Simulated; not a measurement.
## Angle-resolved view of the (100) face of Sb (5-atom slab)

Aim: the bands that angle-resolved photoemission would see on the (100) face of Sb (5-atom slab), and the vacuum level.

Main program and level: unnamed code; DFT, r2SCAN, plane-wave PAW, default files, scalar-relativistic, in the first sound run; inputs show where later runs differ.

This is not the structure that Sb takes at ambient pressure and room temperature (space group No. 166); it is a model or a phase of other conditions.

**1. Set-up**

The structure is cubic, space group Pm-3m (No. 221). Conventional cell: a = 3.160 Å, b = 3.160 Å, c = 3.160 Å, α = 90.00°, β = 90.00°, γ = 90.00°. Sb has 6 Sb at 3.16 Å nearest.

**2. The crystal that the slab is cut from**

The crystal itself, as given and without relaxation, is the reference for what the surface changes.

File input.yaml:

```yaml
crystal:
  lattice:
    - [3.16, 0.0, 0.0]
    - [0.0, 3.16, 0.0]
    - [0.0, 0.0, 3.16]
  atoms:
    - { symbol: Sb, position: [0.0, 0.0, 0.0] }
kpoints:
  mp_grid: { grid: [12, 12, 12] }
scf:
  occupations: { method: fermi_dirac, width: 0.05 }
  n_extra_bands: 12
hamiltonian:
  xc: r2scan
  pseudopotentials: { kind: paw }
output:
  forces: true
  stress: true
  efg: { contact_densities: true }
  dos:
    projected: true
    de: 0.05
    e_range: [-30, 12]
    nscf_kmesh: { grid: [18, 18, 18] }
```

On the command line:

```
$ dft run input.yaml --threads 4 --pin off --max-ram 8192MiB --backend cpu --events-out ev --progress --plain --runs-dir out
```

Numbers of over 12 decimals in the logs are rounded to 6 here.

What it wrote:

```text
scf.n_extra_bands = 12 over 8 filled bands (N_el = 15.0): the run solves 20 bands
Sb: output.efg is read without spin–orbit coupling, which moves field gradients at and beside such atoms by some per cent and up to a factor of two; PAW files take it under magnetization.noncollinear and magnetization.spin_orbit
Engine: dft, aarch64-unknown-linux-gnu
Pseudopotentials: kind: paw
Pseudopotential: Sb, paw, valence charge 15, recommended cutoff 500 eV (meta_gga), Sb.paw
Functional definition: r2SCAN
  parameter k0 = 0.174
  parameter k1 = 0.065
  parameter a1 = 4.9479
  exchange = r2scan_x(k0 = k0, k1 = k1, a1 = a1)
  correlation = r2scan_c
Crystal: 1 atoms, lattice volume = 31.554 Å³
Basis set: ecut = 500 eV, 799 PW (Γ), exchange–correlation on 96×96×96 points (64 copies of the dense FFT grid, shifted against one another)
Bands: 20, of which v1, the nominal top of the filled ones, is band 8 counted from 1 (7 counted from 0)
Symmetry: 48 space group operations
Space group: Pm-3m (ITA 221), of the structure as read, at distance tolerance 3.2e-5 Å
k-points: 84 of 1728
Non-local potential: Sb, projectors of the file, l = 0: 2, l = 1: 2, l = 2: 2, l = 3: 2
PAW form: soft (Blöchl's): semilocal exchange-correlation on the pseudo side does not see the compensation charge
PAW frozen core: Sb, regenerated for the run's functional (the file was generated under x = pbe(κ = 0.804, μ = 0.219515), c = pbe(β = 0.066725))
PAW one-centre angular grid: Sb, 590 points (default); XC on 160 Gauss nodes
Initial density: superposition of atomic densities (neutral atoms: chi_scale 0, normalization atom), corrected by the library's trained network
Initial wavefunctions: pseudopotential atomic-orbital guess
Functional: x = r2scan, c = r2scan; τ floored in thin density (d = 2e-4 eV/Å³)
SCF iter   1: F=—  HF=-6499.022316 eV  |F-HF|=—  |Δ(HF+E_count)|=         —  Δρ=4.38e-3  dr2=2.02e-3  dr2_τ=2.39e-4  ethr=1.77e-3  ⟨swp⟩=5.4  Hψ=9173  notcnv=0  defer=177
preconditioner: auto → none  [metal: Δε(μ)=0.056 eV  Ē_g=20.678 eV  σ=0.050 eV  W_gap=0.27  n_scr=6 (ndim 8)  ℏωp=14.8 eV  f_vac=0.004  D(μ)=0.73/eV (n_scr^D=6)  sad-step TF]
SCF iter   2: F=—  HF=-6499.026267 eV  |F-HF|=—  |Δ(HF+E_count)|=   3.95e-3  Δρ=2.71e-3  dr2=8.52e-4  dr2_τ=1.99e-5  ethr=1.35e-5  ⟨swp⟩=2.0  Hψ=3076  notcnv=0  defer=536
SCF iter   3: F=—  HF=-6499.026595 eV  |F-HF|=—  |Δ(HF+E_count)|=   3.28e-4  Δρ=2.39e-4  dr2=1.88e-5  dr2_τ=8.95e-7  ethr=5.68e-6  ⟨swp⟩=2.0  Hψ=1372  notcnv=0  defer=536
SCF iter   4: F=—  HF=-6499.026602 eV  |F-HF|=—  |Δ(HF+E_count)|=   7.49e-6  Δρ=4.59e-5  dr2=3.49e-7  dr2_τ=1.71e-8  ethr=1.26e-7  ⟨swp⟩=3.0  Hψ=1787  notcnv=0  defer=536
iter 5 did not close the SCF: its close was put off for the readings that it lacked (scf_convergence_deferred on its scf_iter line)
SCF iter   5: F=-6499.026603 eV  HF=-6499.026603 eV  |F-HF|=5.50e-9  |Δ(HF+E_count)|=   4.19e-7  Δρ=1.58e-5  dr2=6.64e-8  dr2_τ=1.72e-9  ethr=2.33e-9  ⟨swp⟩=2.0  Hψ=1781  notcnv=0  defer=536
SCF iter   6: F=-6499.026603 eV  HF=-6499.026603 eV  |F-HF|=8.49e-10  |Δ(HF+E_count)|=   2.25e-8  Δρ=1.51e-6  dr2=5.80e-10  dr2_τ=3.04e-11  ethr=4.43e-10  ⟨swp⟩=8.0  Hψ=10576  notcnv=0
SCF 1 converged in 6 iterations: F = -6499.026603 eV  dr2 = 5.80e-10
  greatest PAW one-centre occupation: 0.994 electrons in one spin orbital (limit 2), on the Sb atom at site 0 (counted from 0), in its partial waves of l = 2
NSCF: frozen V_eff on 220 k-points
SCF converged after 6 iterations
Free energy (F): -6499.026603 eV
Harris-Foulkes:  -6499.026603 eV  (|F-HF|=8.49e-10)
Internal energy: -6499.020526 eV  (E = F + TS)
E sigma→0 (E₀):  -6499.023564 eV
Entropy (-TS):   -0.006076 eV (-6.076 meV/atom)
Fermi energy:    9.136536 eV
--- Per-component energies (eV) ---
  E_band       = -188.995450
  E_kinetic    = 204.872929
  E_local      = -1613.153585  (includes V_loc(G=0)·N_el)
  E_nonlocal   = 362.665595
  E_hartree    = 728.874939
  E_xc         = -126.628152
  E_vxc        = -101.834426  (∫ρ·V_xc dr)
  E_paw        = -4601.630202  (= ΣΔE_a)
  E_vpaw       = -506.221788  (= ΣTr[D̂ρ^β])
  E_aug_tail   = -0.000001  (compensation charges beyond the density's cutoff)
  E_vtau       = 6.926012  (kinetic-family band-sum trace: ∫τ·v_τ [+ j·A + Jᵃ·Aᵃ] dr)
  E_ewald      = -1454.528087
  E_core_change = 0.506037  (= ΣΔE_core)
  E_smearing   = -0.006076  (= −TS)
  E_closure    = 0.000000  (closes the sum)
  Σ components = -6499.026603   (vs F -6499.026603, Δ=0.00e0)
--- Forces (eV/Å), atoms counted from 1 ---
  atom   1  Sb    -0.00000000    -0.00000000     0.00000000
  max |Σ_I F_I| component: 6.57e-32 eV/Å
--- Stress (GPa, compression-positive) ---
       -3.445854       0.000000       0.000000
       -0.000000      -3.445854       0.000000
        0.000000       0.000000      -3.445854
  P = ⅓ Tr σ = -3.4459 GPa (-34.459 kbar)
--- PAW observables at the nuclei: V_zz in 10²¹ V/m², potentials from the cell's mean, atoms counted from 1 ---
  atom   1  Sb V_zz =    +0.000000   η = 0.0000   by run symmetry: forbidden
            electrostatic potential = -8409.083591 V   contact ρ = 1349278.703019 e/Å³
--- Band table (eV; the first three rows and the last of 84) ---
  k-point 0: bands = [... 4 lower, -20.7601, -3.4886, 12.3358, 12.3358, 12.3358, 16.4121, 16.4121, 17.8258, ... 8 higher]
  k-point 1: bands = [... 4 lower, -20.7598, -3.3883, 11.1566, 12.4333, 12.4333, 16.4975, 17.1346, 18.5513, ... 8 higher]
  k-point 2: bands = [... 4 lower, -20.7593, -3.0915, 9.1275, 12.7155, 12.7155, 16.7516, 17.6366, 20.8674, ... 8 higher]
  k-point 83: bands = [... 4 lower, -20.6920, 4.2565, 7.3542, 7.3542, 7.3542, 14.3590, 14.3590, 14.3590, ... 8 higher]
```

The job ended after 3.7 s (4 threads of Arm Neoverse V2, shared host; peak memory 0.4 GiB).

This step gave:

| Item | Value |
| --- | --- |
| free energy | -6499.0266 eV |
| energy at zero smearing | -6499.0236 eV |
| smearing term TS | 0.006076 eV |
| Fermi energy | 9.137 eV |
| symmetry operations | 48 |
| pressure | -3.446 GPa |
| zero of energy | Fermi level |
| share of occupied states in no projected shell | 0.0023 of the occupied states in the window |
| DOS at the Fermi level | 0.5326 states/eV/cell |

The spectra weight each projected shell by its atomic cross section (Dirac–Hartree–Slater) and angular factor, for linear light with the analyser at 0° from the polarisation. Broadening, on top of any smearing of the DOS itself: a Gaussian of 0.1 eV and a Lorentzian of 0.05 eV plus 0.08 times the binding energy (full widths), Fermi edge at 77 K. Curves are cut 10 eV under the photon energy, above any shell that the free atom's threshold puts out of reach, or at the lower edge of the window: 11.2 eV at 21.2 eV, 28.9 eV at 40.8 eV, 30 eV at 1486.7 eV, 30 eV at 8047.8 eV and 30 eV at 9251.7 eV. Dipole terms alone, which is rough above 3 keV; no background, satellites or final-state effects.

How the area divides among the shells (%):

```csv
shell,21.2 eV,40.8 eV,1486.7 eV,8047.8 eV,9251.7 eV
Sb 5s,0.2,24.2,6.4,35.2,39.9
Sb 5p,99.8,75.8,7.1,19.3,19.8
Sb 4d,0.0,0.0,86.5,45.6,40.3
```

At this lattice the functional leaves a pressure of -3.4 GPa, which narrows the bands against the functional's own equilibrium. At the Fermi level the DOS is 0.53 states/eV a cell, and on the broadened curves Sb 5p holds 87 % of the total there.

**3. Relaxing the atoms**

System of this step: Sb. The cell holds 5 atoms: 5 Sb. Cell: a = 3.160 Å, b = 3.160 Å, c = 26.640 Å, α = 90.0°, β = 90.0°, γ = 90.0°. It derives from Sb. How the cell was made: stoichiometric; both faces alike. Regions: L1, 1 atom (1 Sb); L2, 1 atom (1 Sb); L3, 1 atom (1 Sb); rest, 2 atoms (2 Sb). Vacuum lies along c.

The cut or typed positions aren't at rest, and spectra shift with geometry, so the relaxation comes first. 1 atoms are held to stand for the bulk.

File input.yaml:

```yaml
crystal:
  lattice:
    - [3.16, 0.0, 0.0]
    - [0.0, 3.16, 0.0]
    - [0.0, 0.0, 26.64]
  atoms:
    - { symbol: Sb, position: [1.0, 1.0, 0.737237237] }
    - { symbol: Sb, position: [1.0, 1.0, 0.618618619] }
    - { symbol: Sb, position: [1.0, 1.0, 0.5] }
    - { symbol: Sb, position: [1.0, 1.0, 0.381381381] }
    - { symbol: Sb, position: [1.0, 1.0, 0.262762763] }
kpoints:
  mp_grid: { grid: [10, 10, 1] }
scf:
  occupations: { method: fermi_dirac, width: 0.05 }
  n_extra_bands: 8
hamiltonian:
  xc: r2scan
  pseudopotentials: { kind: paw }
output:
  forces: true
  write_potential: true
  volumetric_format: []
relax:
  f_tol: 0.03
  max_steps: 45
  constraints: [{ sites: [2] }]
```

What it wrote:

```text
[...]
Crystal: 5 atoms, lattice volume = 266.016 Å³
Basis set: ecut = 500 eV, 6717 PW (Γ), exchange–correlation on 96×96×800 points (64 copies of the dense FFT grid, shifted against one another)
Bands: 46, of which v1, the nominal top of the filled ones, is band 38 counted from 1 (37 counted from 0)
Symmetry: 16 space group operations
[...]
k-points: 21 of 100
[...]
SCF iter   1: F=—  HF=-32494.694286 eV  |F-HF|=—  |Δ(HF+E_count)|=         —  Δρ=3.87e-3  dr2=9.47e-2  dr2_τ=1.68e-3  ethr=1.77e-3  ⟨swp⟩=9.5  Hψ=4284  notcnv=0  defer=3
[...]
SCF iter   6: F=-32494.707104 eV  HF=-32494.707104 eV  |F-HF|=1.75e-8  |Δ(HF+E_count)|=   2.89e-7  Δρ=6.62e-6  dr2=4.42e-7  dr2_τ=4.13e-9  ethr=7.84e-9  ⟨swp⟩=9.2  Hψ=7106  notcnv=0
SCF 1 converged in 6 iterations: F = -32494.707104 eV  dr2 = 4.42e-7
[...]
relax step   1: F+E_penalty+E_count = -32494.70710434 eV  Δ(F+E_penalty+E_count) = +0.000e0 eV  max|allowed force component| = 6.414e-1 eV/Å  Δτ_max = 0.0000 Å  (6 SCF iters, dr2 threshold 2.25e-5 eV, accepted)
[...]
iter 1 solved again at ethr=6.16e-4 eV; its pass at ethr=3.10e-3 eV (dr2=4.62e-1 eV) is discarded
[...]
SCF iter   8: F=-32494.911383 eV  HF=-32494.911383 eV  |F-HF|=1.25e-7  |Δ(HF+E_count)|=   3.47e-6  Δρ=5.93e-6  dr2=3.06e-7  dr2_τ=2.25e-9  ethr=3.43e-8  ⟨swp⟩=10.5  Hψ=7137  notcnv=0
SCF 2 converged in 8 iterations: F = -32494.911383 eV  dr2 = 3.06e-7
[...]
relax step   2: F+E_penalty+E_count = -32494.91138335 eV  Δ(F+E_penalty+E_count) = -2.043e-1 eV  max|allowed force component| = 8.884e-2 eV/Å  Δτ_max = 0.1947 Å  (8 SCF iters, dr2 threshold 2.57e-5 eV, accepted)
SCF iter   1: F=—  HF=-32494.822436 eV  |F-HF|=—  |Δ(HF+E_count)|=         —  Δρ=1.20e-3  dr2=5.59e-3  dr2_τ=9.92e-2  ethr=5.29e-4  ⟨swp⟩=5.0  Hψ=2017  notcnv=0  defer=42
[...]
SCF iter   7: F=-32494.914688 eV  HF=-32494.914688 eV  |F-HF|=2.90e-8  |Δ(HF+E_count)|=   1.12e-8  Δρ=3.23e-6  dr2=5.62e-8  dr2_τ=9.30e-10  ethr=1.33e-10  ⟨swp⟩=10.7  Hψ=6662  notcnv=0
SCF 3 converged in 7 iterations: F = -32494.914688 eV  dr2 = 5.62e-8
relax step   3: F+E_penalty+E_count = -32494.91468796 eV  Δ(F+E_penalty+E_count) = -3.305e-3 eV  max|allowed force component| = 4.839e-2 eV/Å  Δτ_max = 0.0513 Å  (7 SCF iters, accepted)
SCF iter   1: F=—  HF=-32494.911698 eV  |F-HF|=—  |Δ(HF+E_count)|=         —  Δρ=2.19e-4  dr2=1.05e-4  dr2_τ=3.74e-3  ethr=2.76e-6  ⟨swp⟩=3.2  Hψ=2363  notcnv=0  defer=42
[...]
SCF iter   6: F=-32494.915124 eV  HF=-32494.915124 eV  |F-HF|=2.21e-8  |Δ(HF+E_count)|=   1.91e-7  Δρ=1.67e-6  dr2=3.02e-8  dr2_τ=5.69e-10  ethr=1.33e-10  ⟨swp⟩=8.2  Hψ=6764  notcnv=0
SCF 4 converged in 6 iterations: F = -32494.915124 eV  dr2 = 3.02e-8
relax step   4: F+E_penalty+E_count = -32494.91512414 eV  Δ(F+E_penalty+E_count) = -4.362e-4 eV  max|allowed force component| = 4.867e-3 eV/Å  Δτ_max = 0.0111 Å  (6 SCF iters, accepted)
NSCF: frozen V_eff on 21 k-points
the band table was solved once a step of the walk had ended and its energy, with any forces and stress, was formed, with the checks that follow a solve (4987 applications of the Hamiltonian). They found nothing against the state; the energy, forces and stress were not computed again (output.eigenvalues in the input reference)
[...]
SCF iter   2: F=-32494.915124 eV  HF=-32494.915124 eV  |F-HF|=3.94e-9  |Δ(HF+E_count)|=   2.34e-9  Δρ=1.11e-6  dr2=5.54e-9  dr2_τ=1.81e-10  ethr=4.01e-11  ⟨swp⟩=8.9  Hψ=5681  notcnv=0
SCF 5 converged in 2 iterations: F = -32494.915124 eV  dr2 = 5.54e-9
[...]
WARN: The output density's exchange-correlation potential varies sharply where the density is thin. Do not read a vacuum level from v_tot or v_xc, or from such a field of the output density. On a cell that repeats whose density bears no net charge and no dipole along the vacuum's axis use v_es (v_loc + v_h of the components); under efield.dipole_correction with no amplitude use v_es + v_field, which holds any externa [...]
SCF converged after 2 iterations
Free energy (F): -32494.915124 eV
[...]
Internal energy: -32494.896406 eV  (E = F + TS)
E sigma→0 (E₀):  -32494.905765 eV
Entropy (-TS):   -0.018718 eV (-3.744 meV/atom)
Fermi energy:    3.614743 eV
[...]
--- Forces (eV/Å), atoms counted from 1 ---
  atom   1  Sb    -0.00000000    -0.00000000    -0.00209082
  atom   2  Sb    -0.00000000    -0.00000000     0.00488772
  atom   3  Sb     0.00000000    -0.00000000    -0.00000000
  atom   4  Sb     0.00000000    -0.00000000    -0.00488772
  atom   5  Sb    -0.00000000    -0.00000000     0.00209082
  max |Σ_I F_I| component: 7.07e-27 eV/Å
--- Band table (eV; the first three rows and the last of 21) ---
  k-point 0: bands = [... 34 lower, 5.8927, 6.8479, 6.8479, 7.0539, 7.0539, 7.7329, 7.7329, 7.7378, ... 4 higher]
  k-point 1: bands = [... 34 lower, 5.2916, 5.4894, 6.0526, 6.1932, 6.9871, 7.0195, 7.1932, 7.3940, ... 4 higher]
  k-point 2: bands = [... 34 lower, 3.0864, 3.7155, 4.5813, 4.6749, 4.9868, 6.4605, 7.3823, 7.5888, ... 4 higher]
  k-point 20: bands = [... 34 lower, 0.8623, 0.8623, 1.6092, 1.6092, 1.9245, 1.9245, 2.3369, 3.6941, ... 4 higher]
--- Relaxed structure (4 steps of the walk, 4 accepted, 0 SCFs on fresh bases) ---
  F+E_penalty+E_count = -32494.91512414 eV   max|allowed force component| = 4.867e-3 eV/Å
  atoms:
    - { symbol: Sb, position: [1.000000, 1.000000, 0.727957] }
    - { symbol: Sb, position: [1.000000, 1.000000, 0.618882] }
    - { symbol: Sb, position: [1.000000, 1.000000, 0.5] }
    - { symbol: Sb, position: [1.000000, 1.000000, 0.381118] }
    - { symbol: Sb, position: [1.000000, 1.000000, 0.272043] }
```

Elapsed: 29 s, on 4 threads; peak memory 1.3 GiB.

The steps of the relaxation:

```csv
step,energy less that of the first step (eV),largest force component (eV/Å)
1,0.0000,0.6414
2,-0.2043,0.0888
3,-0.2076,0.0484
4,-0.2080,0.0049
```

The run keeps the 16 symmetry operations that it works with, so distortions that break them were not tested.

The atoms that moved most (Å):

```csv
atom,dx,dy,dz,length
Sb5,0.000,0.000,0.247,0.247
Sb1,0.000,0.000,-0.247,0.247
Sb2,0.000,0.000,0.007,0.007
Sb4,0.000,0.000,-0.007,0.007
```

The relaxed structure:

```cif
data_structure
_symmetry_space_group_name_H-M 'P 1'
_symmetry_Int_Tables_number 1
_cell_length_a 3.1600
_cell_length_b 3.1600
_cell_length_c 26.6400
_cell_angle_alpha 90.000
_cell_angle_beta 90.000
_cell_angle_gamma 90.000
_cell_volume 266.02
loop_
_atom_site_label
_atom_site_type_symbol
_atom_site_fract_x
_atom_site_fract_y
_atom_site_fract_z
_atom_site_occupancy
Sb1 Sb 0.00000 0.00000 0.72796 1
Sb2 Sb 0.00000 0.00000 0.61888 1
Sb3 Sb 0.00000 0.00000 0.50000 1
Sb4 Sb 0.00000 0.00000 0.38112 1
Sb5 Sb 0.00000 0.00000 0.27204 1
```

Numbers from this step:

| Property | Result |
| --- | --- |
| free energy | -32494.9151 eV |
| energy at zero smearing | -32494.9058 eV |
| smearing term TS | 0.01872 eV |
| Fermi energy | 3.615 eV |
| symmetry operations | 16 |
| work function, upper face | 4.289 eV |
| work function, lower face | 4.289 eV |

The relaxation ends 42 meV an atom lower, with a largest force component of 0.0049 eV/Å on the free atoms.

(Continued in part 2 of 3.)

[Logs are printed without paths, hosts, clocks, repeated set-up lines and the standing remarks that a program may print on its own settings, such as how far it seeks lower states.]

[Hosts, paths, dates, database ids (printed as entryN), source tags and the programs' standing remarks are cut or masked in the printed files.]

[Maps of the electrostatic potential energy from the program leave out the sawtooth potential of an applied field or a dipole correction, so their vacuum need not be flat; work functions include it.]
